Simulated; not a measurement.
# Angle-resolved view of the (111) face of CsCl-type TiAl (slab Ti8Al9), part 2 of 2

Wanted: the bands by layer, the work function or ionisation potential, and valence spectra of the (111) face of CsCl-type TiAl (slab Ti8Al9).

DFT, PBEsol, plane-wave PAW, default files, scalar-relativistic (the session's first sound run).

So far, work function, upper face (eV): step 3 (relaxation) 4.55.

### 4. Layer-resolved bands, DOS and potential (continued)

Shapes are the site's partial DOS without matrix elements, which overweights lines from ligand s bands. Intensity against emission energy less the core level's binding energy, zero at the Fermi level; read off at these points; values in % of the unpolarised maximum:

```csv
emission energy less the core level's binding energy (eV),Al K-beta,"Al K-beta, E along x","Al K-beta, E along y","Al K-beta, E along z","Al L2,3",Ti L-alpha
-10.0,1.34,1.34,1.34,1.33,1.67,0.318
-9.0,3.03,3.00,3.00,3.08,8.64,0.485
-8.0,8.19,8.16,8.16,8.25,26.3,0.998
-7.0,16.3,16.5,16.5,15.9,50.1,2.66
-6.0,25.4,26.1,26.1,24.1,91.8,7.89
-5.0,31.2,32.1,32.1,29.3,93.6,17.1
-4.0,39.6,39.6,39.6,39.6,42.1,16.9
-3.0,78.3,81.7,81.7,71.3,25.8,35.5
-2.2,99.9,105,105,89.8,19.1,57.8
-2.1,99.9,105,105,90.6,17.5,60.3
-2.0,99.5,104,104,91.4,16.2,63.4
-1.8,96.9,99.2,99.2,92.0,15.0,71.5
-1.0,66.5,57.5,57.5,84.1,17.2,88.4
0.0,27.6,23.4,23.4,30.9,7.53,76.5
1.0,4.47,4.08,4.08,4.85,0.444,3.90
```

Sums over each group's atoms; left-over states aren't shared out by site. Site centres, by row:

```csv
group,element,shell,occupied states,centre of occupied part (eV),centre up to the window's top (eV)
layer 1,Al,3s,1.248,-4.28,-4.163
layer 1,Al,3p,1.848,-2.013,-1.482
layer 2,Ti,4s,0.631,-4.879,-4.129
layer 2,Ti,3d,3.089,-1.605,-0.7425
layer 3,Al,3s,0.9679,-5.425,-5.168
layer 3,Al,3p,2.125,-3.145,-2.84
middle,Ti,4s,1.216,-5.389,-4.839
middle,Ti,3d,6.225,-1.842,-1.063
middle,Al,3s,0.9543,-5.627,-5.523
middle,Al,3p,2.183,-3.159,-2.86
other layers,Ti,4s,3.048,-5.28,-4.739
other layers,Ti,3d,15.45,-1.784,-1.02
other layers,Al,3s,6.049,-5.292,-5.173
other layers,Al,3p,12.72,-2.966,-2.597
```

Window up to 0.6 eV. Shell moments, by row:

```csv
element,shell,occupied states an atom,centre of occupied part (eV),rms width of occupied part (eV),centre up to the window's top (eV),rms width up to the window's top (eV)
Al,3s,1.024,-5.204,1.824,-5.071,1.99
Al,3p,2.097,-2.915,1.855,-2.528,2.036
Ti,4s,0.6119,-5.256,2.611,-4.681,2.999
Ti,4p*,0.1676,-2.567,2.146,-1.802,2.249
Ti,3d,3.096,-1.776,1.538,-0.9911,1.597
```

Recipe: projected DOS times atomic cross section and asymmetry factor (linear light, 30° from the polarisation), occupied states only, Fermi edge at 300 K, a Lorentzian width of 0.1 eV growing by 0.05 eV per eV of binding energy, and a resolution of 0.6 eV. Each atom is damped by exp[−depth/(λ cos θ)], θ = 0° from the normal, λ from the universal curve. Curves are cut 10 eV under the photon energy, above any shell that the free atom's threshold puts out of reach, or at the lower edge of the window: 10.9 eV at 21.2 eV, 10.9 eV at 150 eV, 10.9 eV at 1486.7 eV, 10.9 eV at 2984.3 eV and 10.9 eV at 5950 eV. A star in tables and legends marks shells that hold the states left over by the projection (1.5 % of the filled ones), a stand-in for orbitals that the files don't project on. Matrix elements of the solid and inelastic losses aren't modelled, nor non-dipole terms, which matter above 3 keV.

Share of each shell in the spectrum's area (%), by photon energy:

```csv
shell,21.2 eV,150 eV,1486.7 eV,2984.3 eV,5950 eV
Al 3s,4.6,7.8,51.1,60.9,62.1
Al 3p,1.6,8.8,8.3,4.6,2.2
Ti 4s,1.2,1.6,17.0,25.5,32.7
Ti 3d,92.4,81.6,22.6,8.3,2.6
```

Cross sections used, in Mb an electron:

```csv
shell,21.2 eV,150 eV,1486.7 eV,2984.3 eV,5950 eV
Al 3s,0.15,0.028,3.5e-4,6.3e-5,1.0e-5
Al 3p,0.070,0.018,4.0e-5,3.8e-6,3.1e-7
Ti 4s,0.081,0.013,2.3e-4,5.1e-5,1.0e-5
Ti 3d,2.5,0.16,9.2e-5,5.6e-6,3.0e-7
```

Regions along c: top from 20.4 to 26.5 Å, middle from 13.2 to 17.5 Å.

States with weight above 0.08 nearest the zero at K of the zone, within the window kept, -7.8 to 0.9 eV (levels that the program groups as degenerate share a row):

```csv
E (eV),"weight, total","weight, top","weight, middle"
-0.29,2.00,0.49,0.38
-0.27,1.00,0.23,0.09
-0.27,1.00,0.20,0.25
-0.17,1.00,0.05,0.70
-0.16,2.00,0.16,0.69
-0.10,2.00,0.10,0.20
0.17,1.00,0.42,0.04
0.19,1.00,0.43,0.02
0.51,2.00,0.29,0.72
0.57,1.00,0.03,0.55
```

States with weight above 0.08 nearest the zero at Γ of the zone, within the window kept, -7.8 to 0.9 eV (levels that the program groups as degenerate share a row):

```csv
E (eV),"weight, total","weight, top","weight, middle"
-1.46,2.00,0.04,1.49
-1.38,2.00,0.37,0.10
-1.38,2.00,0.42,0.06
-0.04,1.00,0.07,0.47
0.06,1.00,0.04,0.56
0.48,2.00,0.52,0.38
0.51,1.00,0.21,0.13
0.54,2.00,0.61,0.23
0.81,2.00,0.18,0.93
0.82,1.00,0.10,0.14
```

The largest force component on a free atom is 0.017 eV/Å, so the atoms are at rest for these settings too. At the Fermi level the DOS is 23.23 states/eV a cell, and on the broadened curves Ti 3d holds 79 % of the total there.

### 5. With LDA

This step: DFT, LDA, plane-wave PAW, default files, scalar-relativistic.

The run is repeated with LDA on the same cell, to see how much the levels hang on the functional.

Input file input.yaml:

```yaml
crystal:
  lattice:
    - [4.4958754245, 0.0, 0.0]
    - [2.2479377122, 3.8935423298, 0.0]
    - [0.0, 0.0, 30.6834676494]
  atoms:
    - { symbol: Al, position: [0.3333333333, 0.3333333333, 0.734890814] }
    - { symbol: Ti, position: [0.6666666667, 0.6666666667, 0.7070163837] }
    - { symbol: Al, position: [0.0, 0.0, 0.6824409817] }
    - { symbol: Ti, position: [0.3333333333, 0.3333333333, 0.6479720678] }
    - { symbol: Al, position: [0.6666666667, 0.6666666667, 0.6185163561] }
    - { symbol: Ti, position: [0.0, 0.0, 0.589727479] }
    - { symbol: Al, position: [0.3333333333, 0.3333333333, 0.559818319] }
    - { symbol: Ti, position: [0.6666666667, 0.6666666667, 0.52990916] }
    - { symbol: Al, position: [0.0, 0.0, 0.5] }
    - { symbol: Ti, position: [0.3333333333, 0.3333333333, 0.47009084] }
    - { symbol: Al, position: [0.6666666667, 0.6666666667, 0.440181681] }
    - { symbol: Ti, position: [0.0, 0.0, 0.410272521] }
    - { symbol: Al, position: [0.3333333333, 0.3333333333, 0.3814836439] }
    - { symbol: Ti, position: [0.6666666667, 0.6666666667, 0.3520279322] }
    - { symbol: Al, position: [0.0, 0.0, 0.3175590183] }
    - { symbol: Ti, position: [0.3333333333, 0.3333333333, 0.2929836163] }
    - { symbol: Al, position: [0.6666666667, 0.6666666667, 0.265109186] }
kpoints:
  mp_grid: { grid: [12, 12, 1] }
scf:
  occupations: { method: fermi_dirac, width: 0.05 }
  n_extra_bands: 17
hamiltonian:
  xc: lda
  pseudopotentials: { kind: paw }
output:
  forces: true
  write_potential: true
  volumetric_format: []
  eigenstates:
    kpoints:
      - [-0.33333333, 0.33333333, 0.0]
      - [-0.375, 0.3125, 0.0]
      - [-0.41666667, 0.29166667, 0.0]
      - [-0.45833333, 0.27083333, 0.0]
      - [0.5, 0.25, 0.0]
      - [0.45833333, 0.22916667, 0.0]
      # [... 30 more points ...]
      - [-0.375, 0.25, 0.0]
      - [-0.35416667, 0.29166667, 0.0]
    e_range: [-8.0, 4.0]
    unfold:
      supercell_matrix: [[1, 0, 0], [0, 1, 0], [0, 0, 1]]
      layers:
        axis: 3
        edges: [0.134745, 0.334794, 0.430314, 0.569686, 0.665205, 0.865253]
```

Command:

```bash
$ dft run input.yaml --threads 4 --pin off --max-ram 14336MiB --backend cpu --events-out ev --progress --plain --runs-dir out
```

Wall time 37 s (4 threads of Arm Neoverse V2, shared host); peak memory 1.7 GiB; 2.4 min of CPU time.

Numbers from this step:

```yaml
free_energy: -24218.1991 eV
energy_at_zero_smearing: -24218.1006 eV
smearing_term_ts: 0.1969 eV
fermi_energy: 3.361 eV
work_function_upper_face: 4.649 eV
work_function_lower_face: 4.649 eV
```

A(k,E), total over k along the path and E. Zero: Fermi level.

Ten even steps from '0' (0.1 eV⁻¹) to '9' (17.4 eV⁻¹), each cell a mean:
```
766566677666666667876544445667
888877766666776666788777777888
566777665543233455567899999765
887643210000000001224667665688
122333100000000001123333334321
333344555422222344443322221233
332122234689998754332233333333
122222223343333333334455432221
011223323332223333344433321110
222223344433333343322211223222
322322221122222111110000012123
122112101111111110101110111321
322210021000000012110000000023
000002211111111111121111111100
001221100000000000112211110000
221121111111111111111122222222
333211000000000000011111112333
432110001000000011001221112234
111100000000100000010122222221
001100010000000001001112211000
000110100011111000000100000000
000011001000000001011000000000
```
Columns: k along the path (Å⁻¹) from 0 to 2.20; rows upwards: E (eV) from -7.7 to 1.08.

Peaks of A(k,E) at the labelled points: for each region the eleven nearest the zero at most, each over 6 % of that point's highest, and the highest may be left out; weight and spread sum the levels within three half widths or 0.3 eV, so near peaks share levels. Peaks of the spectral function, the first 40 of 92 rows:

```csv
point,weight on,E (eV),A (1/eV),weight near the peak,rms spread of levels (eV)
K,total,-2.58,8.434,2,0
K,total,-1.96,4.822,1,0
K,total,-1.64,5.463,3,0.12
K,total,-1.4,9.426,4,0.17
K,total,-1.16,6.791,5,0.181
K,total,-1,9.54,3,0.084
K,total,-0.26,21.98,9,0.074
K,total,-0.16,23.16,9,0.074
K,total,0.18,11.02,4,0.135
K,total,0.64,20.01,10,0.133
K,total,0.86,15.2,9,0.135
K,top,-5.06,3.273,0.802,0
K,top,-3.88,1.451,0.352,0.004
K,top,-3.16,2.29,0.558,0.002
K,top,-2.58,1.537,0.364,0
K,top,-1.96,1.121,0.242,0
K,top,-1.64,1.289,0.551,0.127
K,top,-1.4,1.374,0.624,0.164
K,top,-1,1.169,0.315,0.075
K,top,-0.26,4.089,1.222,0.062
K,top,0.18,3.77,0.953,0.084
K,top,0.64,4.55,2.016,0.118
K,middle,-5.06,1.034,0.228,0
K,middle,-3.88,4.766,1.198,0.005
K,middle,-3.16,2.145,0.505,0.002
K,middle,-2.58,2.484,0.598,0
K,middle,-1.96,1.166,0.241,0
K,middle,-1.64,0.981,0.739,0.098
K,middle,-1.4,2.819,1.099,0.151
K,middle,-1.16,2.397,1.796,0.178
K,middle,-1,3.768,1.191,0.082
K,middle,-0.16,7.243,2.299,0.058
K,middle,0.54,5.347,2.32,0.099
Γ,total,-2.72,9.138,4,0.139
Γ,total,-2.32,9.055,2,0
Γ,total,-1.9,10.01,3,0.127
Γ,total,-1.56,18.82,10,0.108
Γ,total,-1.36,22.18,10,0.108
Γ,total,0.04,6.776,2,0.05
Γ,total,0.5,18.8,7,0.131
```

The planar mean, electrostatic potential oscillates, so the rows of the table below give means over windows of 1.85 Å about each position, cut where the curve ends. Its maxima inside the range that stand out by 2 % of the span (Å: eV): 9.9: -4.63, 11.6: -4.93, 13.5: -4.66, 15.3: -4.63, 17.2: -4.66, 19.0: -4.93, 20.7: -4.63. Its minima: 9.1: -7.81, 11.1: -6.66, 12.4: -6.96, 14.2: -6.81, 16.5: -6.81, 18.3: -6.96, 19.6: -6.66, 21.6: -7.81.

From the Fermi level. The planar mean, electrostatic potential by z; means over each step:

z (Å), planar mean, electrostatic potential (eV) and a bar from the least value:
```
     0.93       4.65 ##############################
     2.78       4.65 ##############################
     4.63       4.64 ##############################
     6.48       3.70 ###########################
     8.33      -4.62 #####
    10.18      -5.89 #
    12.03      -6.22 #
    13.88      -6.08 #
    15.73      -6.07 #
    17.58      -6.12 #
    19.43      -5.96 #
    21.28      -6.41 
    23.13      -0.40 ################
    24.98       4.49 ##############################
    26.83       4.65 ##############################
    28.68       4.65 ##############################
    30.53       4.65 ##############################
```

The two runs compared:

```csv
quantity,this run,base run,difference
"work function, upper face (eV)",4.649,4.549,0.1000
"work function, lower face (eV)",4.649,4.549,0.1000
```

The two runs differ clearly in the work function, upper face: 4.65 eV against 4.55 eV.

### 6. Other settings

This step: DFT, PBEsol, plane-wave PAW, default files, scalar-relativistic; changed: scf.occupations.method = "cold", scf.occupations.width = 0.1, scf.convergence.dr2_threshold = 0.0001.

Other settings are tried.

input.yaml, the sections that differ from step 5:

```yaml
scf:
  occupations: { method: cold, width: 0.1 }
  n_extra_bands: 17
  convergence: { dr2_threshold: 0.0001 }
hamiltonian:
  xc: pbesol
  pseudopotentials: { kind: paw }
output:
  forces: true
  write_potential: true
  volumetric_format: []
  dos:
    projected:
      site_lists:
        layer_1: [0]
        layer_2: [1]
        layer_3: [2]
        middle: [7, 8, 9]
        other_layers: [3, 4, 5, 6, 10, 11, 12, 13, 14, 15, 16]
    de: 0.05
    e_range: [-30, 12]
    method: { smearing: { sigma: 0.15, scheme: gaussian } }
# crystal, kpoints: as in step 5
```

Elapsed: 16 s, on 4 threads; peak memory 1.7 GiB; 64 s of CPU time.

Residual by cycle:

cycle, log10 residual and a bar from the least value:
```
        1       -0.6 ##############################
        2       -1.4 ########################
        3       -2.4 #################
        4       -3.5 ########
        5       -4.6
```

The run finished with changed settings (scf.occupations.method = "cold", scf.occupations.width = 0.1 and scf.convergence.dr2_threshold = 0.0001); it serves as a test.

The two runs compared:

```csv
quantity,this run,sound run,difference
free energy (eV),-24511.98,-24512.07,0.0919
energy at zero smearing (eV),-24511.98,-24511.98,0.00116
smearing term TS (eV),0.012434,0.18969,-0.177
Fermi energy (eV),3.5100,3.5021,0.00788
gap by band count (eV),-0.65448,-0.65516,6.8e-4
DOS at the Fermi level (states/eV/cell),23.577,23.227,0.349
"work function, upper face (eV)",4.5376,4.549,-0.0114
"work function, lower face (eV)",4.5376,4.549,-0.0114
```

### 7. What came out

| Item | Value |
| --- | --- |
| work function | 4.55 eV |
| Ti 3d centre of the filled part above −10 eV, from the plotted curve, middle | -1.82 eV |

In words: The Fermi level of the (111) face of CsCl-type TiAl (slab Ti8Al9) lies 4.55 eV below the vacuum. Only the strongest levels a point were stored, too few to count surface states. At 21.2 eV the valence spectrum has its highest listed peaks within 10.5 eV at 0.3 eV (Ti 3d) and 1.2 eV (Ti 3d). At 1486.7 eV the valence spectrum has its highest listed peaks within 10.5 eV at 0.3 eV (Ti 3d), 1.2 eV (Ti 3d), 2.6 eV (mixed, Ti 3d leading) and 5.5 eV (Al 3s). The shell named is the one with most of the intensity, cross sections included, not always the one with most states there. In the main run, from 1486.7 eV towards hard X-rays the Ti 4s share grows by 16 points, as its cross section falls more slowly with photon energy than those of the shells it gains on. With LDA, the work function moves from 4.55 to 4.65 eV. The structure comes from a computed Materials Project entry, not from a measurement.

[Logs are printed without paths, hosts, clocks, repeated set-up lines and the standing remarks that a program may print on its own settings, such as how far it seeks lower states.]

[Hosts, paths, dates, database ids (printed as entryN), source tags and the programs' standing remarks are cut or masked in the printed files.]

[Maps of the electrostatic potential energy from the program leave out the sawtooth potential of an applied field or a dipole correction, so their vacuum need not be flat; work functions include it.]
